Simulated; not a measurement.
# Cost against accuracy in the optics of Tb

How far do the settings move the optical read-outs of Tb?

Program: an electronic-structure code. Level of theory: DFT, PBE, plane-wave PAW, default files, scalar-relativistic, independent-particle optical response without local fields. Results are calculated unless marked as measured.

Most raw output is cut from this account.

In doubt: a part-filled 4f shell, where there is one, can sit in one of many states, so energies may not be the lowest and differences between runs may mislead.

### 1. Set-up

It takes space group P6_3/mmc (No. 194, hexagonal). Conventional cell: a = 3.601 Å, b = 3.601 Å, c = 5.694 Å, α = 90.00°, β = 90.00°, γ = 120.00°. Nearest to Tb lie 12 Tb at 3.53 to 3.60 Å.

### 2. Spectrum

With the density converged, the vertical transitions are summed over the zone.

Input file input.yaml:

```yaml
crystal:
  lattice:
    - [3.601, 0.0, 0.0]
    - [-1.8005, 3.118557479, 0.0]
    - [0.0, 0.0, 5.6936]
  atoms:
    - { symbol: Tb, position: [0.6666666667, 0.3333333333, 0.75], spin: 6.0 }
    - { symbol: Tb, position: [0.3333333333, 0.6666666667, 0.25], spin: 6.0 }
magnetization:
  spin_polarized: true
kpoints:
  mp_grid: { grid: [9, 9, 5] }
scf:
  occupations: { method: fermi_dirac, width: 0.05 }
hamiltonian:
  xc: pbe
  pseudopotentials: { kind: paw }
output:
  optics:
    e_range: [0, 20]
    de: 0.05
    sigma: 0.15
    drude_damping: 0.03
    nscf_kmesh: { grid: [12, 12, 6] }
    bands: { spectra_wanted_up_to: 20 }
```

The run is started by

```sh
> dft run input.yaml --threads 4 --pin off --max-ram 8192MiB --backend cpu --events-out ev --progress --plain --runs-dir out
```

The job ended after 4.9 min (4 threads of Intel Xeon at 2.50GHz (Skylake/Cascade Lake), shared host; peak memory 2.3 GiB).

This step gave:

```
magnetization                                                : 12.03 μB
absolute magnetization                                       : 12.04 μB
site moments                                                 : 5.932, 5.932 μB
main peak of the optical conductivity above 1 eV, first axis : 1.931 eV
centre of weight of the strongest loss peak in the window    : 11.47 eV
Drude plasma energy, first axis                              : 2.939 eV
bands summed                                                 : 63
spectra valid up to                                          : 29.64 eV
program's estimate of the k-sum error in Im epsilon          : 0.11 %
electrons in the f-sum                                       : 22.80
```

Table of Im ε by photon energy; read off at these points:

| photon energy (eV) | E ∥ x or y | E ∥ z |
| --- | --- | --- |
| 0.5 | 61.6 | 54.4 |
| 1.0 | 34.0 | 31.9 |
| 1.5 | 23.6 | 27.1 |
| 2.0 | 21.9 | 18.1 |
| 2.5 | 15.7 | 16.7 |
| 3.0 | 9.71 | 12.9 |
| 3.5 | 7.54 | 9.42 |
| 4.0 | 5.65 | 5.17 |
| 4.5 | 3.95 | 3.72 |
| 5.0 | 3.40 | 2.66 |
| 5.5 | 3.14 | 2.55 |
| 6.0 | 2.51 | 2.50 |
| 6.5 | 2.64 | 1.74 |
| 7.0 | 2.36 | 1.52 |
| 7.5 | 2.39 | 1.88 |
| 8.0 | 2.71 | 2.49 |
| 8.5 | 2.25 | 1.87 |
| 9.0 | 1.26 | 1.55 |
| 9.5 | 1.02 | 1.08 |
| 10.0 | 0.805 | 0.778 |
| 10.5 | 0.607 | 0.592 |
| 11.0 | 0.486 | 0.502 |
| 11.5 | 0.424 | 0.475 |
| 12.0 | 0.420 | 0.489 |
| 12.5 | 0.406 | 0.403 |
| 13.0 | 0.331 | 0.339 |
| 13.5 | 0.293 | 0.277 |
| 14.0 | 0.267 | 0.256 |
| 14.5 | 0.228 | 0.217 |
| 15.0 | 0.205 | 0.188 |
| 15.5 | 0.186 | 0.201 |
| 16.0 | 0.155 | 0.209 |
| 16.5 | 0.154 | 0.191 |
| 17.0 | 0.140 | 0.163 |
| 17.5 | 0.133 | 0.124 |
| 18.0 | 0.127 | 0.113 |
| 18.5 | 0.119 | 0.0919 |
| 19.0 | 0.123 | 0.0960 |
| 19.5 | 0.125 | 0.0988 |
| 20.0 | 0.108 | 0.0816 |

### 3. Functional LDA

The cell stays as it is, so only the potential changes with the functional.

This step: DFT, LDA, plane-wave PAW, default files, scalar-relativistic, independent-particle optical response without local fields.

input.yaml: that of step 2 with these lines changed.

```diff
@@ -15,3 +15,3 @@
 hamiltonian:
-  xc: pbe
+  xc: lda
   pseudopotentials: { kind: paw }
```

Elapsed: 5.4 min, on 4 threads; peak memory 2.3 GiB.

Numbers from this step:

- magnetization: 11.98 μB
- absolute magnetization: 11.98 μB
- site moments: 5.918, 5.918 μB
- main peak of the optical conductivity above 1 eV, first axis: 1.917 eV
- centre of weight of the strongest loss peak in the window: 11.32 eV
- Drude plasma energy, first axis: 2.974 eV
- spectra valid up to: 29.71 eV
- program's estimate of the k-sum error in Im epsilon: 0.13 %

The runs together, line E ∥ x or y. Im ε, E ∥ x or y against photon energy; read off at these points:

| photon energy (eV) | base run | functional LDA |
| --- | --- | --- |
| 1 | 34.0 | 36.3 |
| 2 | 21.9 | 22.0 |
| 3 | 9.71 | 9.75 |
| 4 | 5.65 | 5.95 |
| 5 | 3.40 | 3.54 |
| 6 | 2.51 | 2.58 |
| 7 | 2.36 | 2.16 |
| 8 | 2.71 | 2.61 |
| 9 | 1.26 | 1.15 |
| 10 | 0.805 | 0.717 |
| 11 | 0.486 | 0.452 |
| 12 | 0.420 | 0.397 |
| 13 | 0.331 | 0.329 |
| 14 | 0.267 | 0.263 |
| 15 | 0.205 | 0.204 |
| 16 | 0.155 | 0.152 |
| 17 | 0.140 | 0.144 |
| 18 | 0.127 | 0.129 |
| 19 | 0.123 | 0.131 |
| 20 | 0.108 | 0.114 |

The conductivity's main peak above 1 eV goes from 1.93 to 1.92 eV, the Drude plasma energy along the first axis goes from 2.94 to 2.97 eV and the centre of weight of the strongest loss peak goes from 11.5 to 11.3 eV, at about the same cost.

### 4. Functional r2SCAN

The geometry of step 2 again, with the functional and the cutoff changed.

One rung up from the GGA: a meta-GGA.

This step: DFT, r2SCAN, plane-wave PAW, default files, scalar-relativistic, independent-particle optical response without local fields.

input.yaml: that of step 3 with these lines changed.

```diff
@@ -15,3 +15,3 @@
 hamiltonian:
-  xc: lda
+  xc: r2scan
   pseudopotentials: { kind: paw }
```

Total energies of two functionals don't compare. The cutoff isn't typed and follows the default for these files.

Elapsed: 24 min, on 4 threads; peak memory 3.4 GiB; 1.5 h of CPU time.

This step gave:

```
magnetization                                                : 13.53 μB
absolute magnetization                                       : 13.58 μB
site moments                                                 : 6.445, 6.445 μB
main peak of the optical conductivity above 1 eV, first axis : 2.789 eV
centre of weight of the strongest loss peak in the window    : 12.66 eV
Drude plasma energy, first axis                              : 3.031 eV
spectra valid up to                                          : 30.83 eV
program's estimate of the k-sum error in Im epsilon          : 0.03 %
electrons in the f-sum                                       : 24.12
```

The runs together, line E ∥ x or y. The Im ε, E ∥ x or y by photon energy; read off at these points:

| photon energy (eV) | base run | functional r2SCAN |
| --- | --- | --- |
| 0.5 | 61.6 | 32.6 |
| 1.0 | 34.0 | 29.1 |
| 1.5 | 23.6 | 21.9 |
| 2.0 | 21.9 | 19.2 |
| 2.5 | 15.7 | 15.4 |
| 3.0 | 9.71 | 13.0 |
| 3.5 | 7.54 | 8.10 |
| 4.0 | 5.65 | 6.09 |
| 4.5 | 3.95 | 4.63 |
| 5.0 | 3.40 | 4.07 |
| 5.5 | 3.14 | 3.83 |
| 6.0 | 2.51 | 2.79 |
| 6.5 | 2.64 | 2.29 |
| 7.0 | 2.36 | 2.61 |
| 7.5 | 2.39 | 2.72 |
| 8.0 | 2.71 | 2.74 |
| 8.5 | 2.25 | 3.52 |
| 9.0 | 1.26 | 2.61 |
| 9.5 | 1.02 | 1.31 |
| 10.0 | 0.805 | 0.986 |
| 10.5 | 0.607 | 1.02 |
| 11.0 | 0.486 | 0.900 |
| 11.5 | 0.424 | 0.659 |
| 12.0 | 0.420 | 0.515 |
| 12.5 | 0.406 | 0.489 |
| 13.0 | 0.331 | 0.534 |
| 13.5 | 0.293 | 0.343 |
| 14.0 | 0.267 | 0.297 |
| 14.5 | 0.228 | 0.257 |
| 15.0 | 0.205 | 0.224 |
| 15.5 | 0.186 | 0.220 |
| 16.0 | 0.155 | 0.191 |
| 16.5 | 0.154 | 0.152 |
| 17.0 | 0.140 | 0.163 |
| 17.5 | 0.133 | 0.153 |
| 18.0 | 0.127 | 0.151 |
| 18.5 | 0.119 | 0.126 |
| 19.0 | 0.123 | 0.124 |
| 19.5 | 0.125 | 0.132 |
| 20.0 | 0.108 | 0.104 |

The conductivity's main peak above 1 eV goes from 1.93 to 2.79 eV, the Drude plasma energy along the first axis goes from 2.94 to 3.03 eV and the centre of weight of the strongest loss peak goes from 11.5 to 12.7 eV, at 4.8 times the base run's time.

### 5. Spin-orbit coupling

Spin-orbit coupling splits p, d and f bands, most on heavy atoms, and doubles the states to solve for.

This step: DFT, PBE, plane-wave PAW, default files, with spin-orbit coupling, independent-particle optical response without local fields.

input.yaml, the sections that differ from step 4:

```yaml
crystal:
  lattice:
    - [3.601, 0.0, 0.0]
    - [-1.8005, 3.118557479, 0.0]
    - [0.0, 0.0, 5.6936]
  atoms:
    - { symbol: Tb, position: [0.6666666667, 0.3333333333, 0.75], spin: 6.0, spin_axis: [0.0, 0.0, 1.0] }
    - { symbol: Tb, position: [0.3333333333, 0.6666666667, 0.25], spin: 6.0, spin_axis: [0.0, 0.0, 1.0] }
magnetization:
  noncollinear: true
  spin_orbit: true
hamiltonian:
  xc: pbe
  pseudopotentials: { kind: paw_fr }
# kpoints, scf, output: as in step 4
```

Elapsed: 51 min, on 4 threads; peak memory 3.9 GiB.

The run was cut off at the time limit after its SCF cycle had converged; no result of it is taken.

### 6. Runs side by side

Missteps, static runs and runs along another axis are left out of this table.

Times are for 4 threads of Intel Xeon at 2.50GHz (Skylake/Cascade Lake), shared host. The runs compared:

| no. | run | main peak of the optical conductivity above 1 eV, first axis (eV) | centre of weight of the strongest loss peak in the window (eV) | Drude plasma energy, first axis (eV) | time | memory (GiB) |
| --- | --- | --- | --- | --- | --- | --- |
| 1 | spectrum | 1.931 | 11.47 | 2.939 | 4.9 min | 2.3 |
| 2 | functional LDA | 1.917 | 11.32 | 2.974 | 5.4 min | 2.3 |
| 3 | functional r2SCAN | 2.789 | 12.66 | 3.031 | 24 min | 3.4 |

### 7. Summary of results

```
main peak of the optical conductivity above 1 eV, first axis          : 1.93 eV
Drude plasma energy, first axis                                       : 2.94 eV
centre of weight of the strongest loss peak in the window, first axis : 11.5 eV
```

**Reading.** The Drude plasma energy along the first axis moves most in “functional r2SCAN” (+3 %) and “functional LDA” (+1 %). Along x the bare Drude plasma energy is 2.9 eV; Re ε first rises through zero at 11.20 eV, higher, since interband strength adds to the carriers'. In the base run ε includes the program's bounded estimate of what the bands above those summed add. The carriers' damping of 0.03 eV is typed, not computed; at 0.8 eV the carriers give 1 % of Im ε along the first axis; the rest comes from the sum over bands, which at low energy also holds close bands and the noise of the mesh. Open f shells are treated without a Hubbard term, which puts f bands too near the Fermi level. Spin-orbit coupling is left out of the base run although heavy atoms are present. The magnetic state comes from one start and need not be the lowest. The Fermi-Dirac width of 0.05 eV acts as an electron temperature of 580 K in the carriers' term. Besides steps told in other documents, this task had 1 step that ran out of time; those not told in a step above aren't shown.

[Logs are printed without paths, hosts, clocks, repeated set-up lines and the standing remarks that a program may print on its own settings, such as how far it seeks lower states.]

[Hosts, paths, dates, database ids (printed as entryN), source tags and the programs' standing remarks are cut or masked in the printed files.]
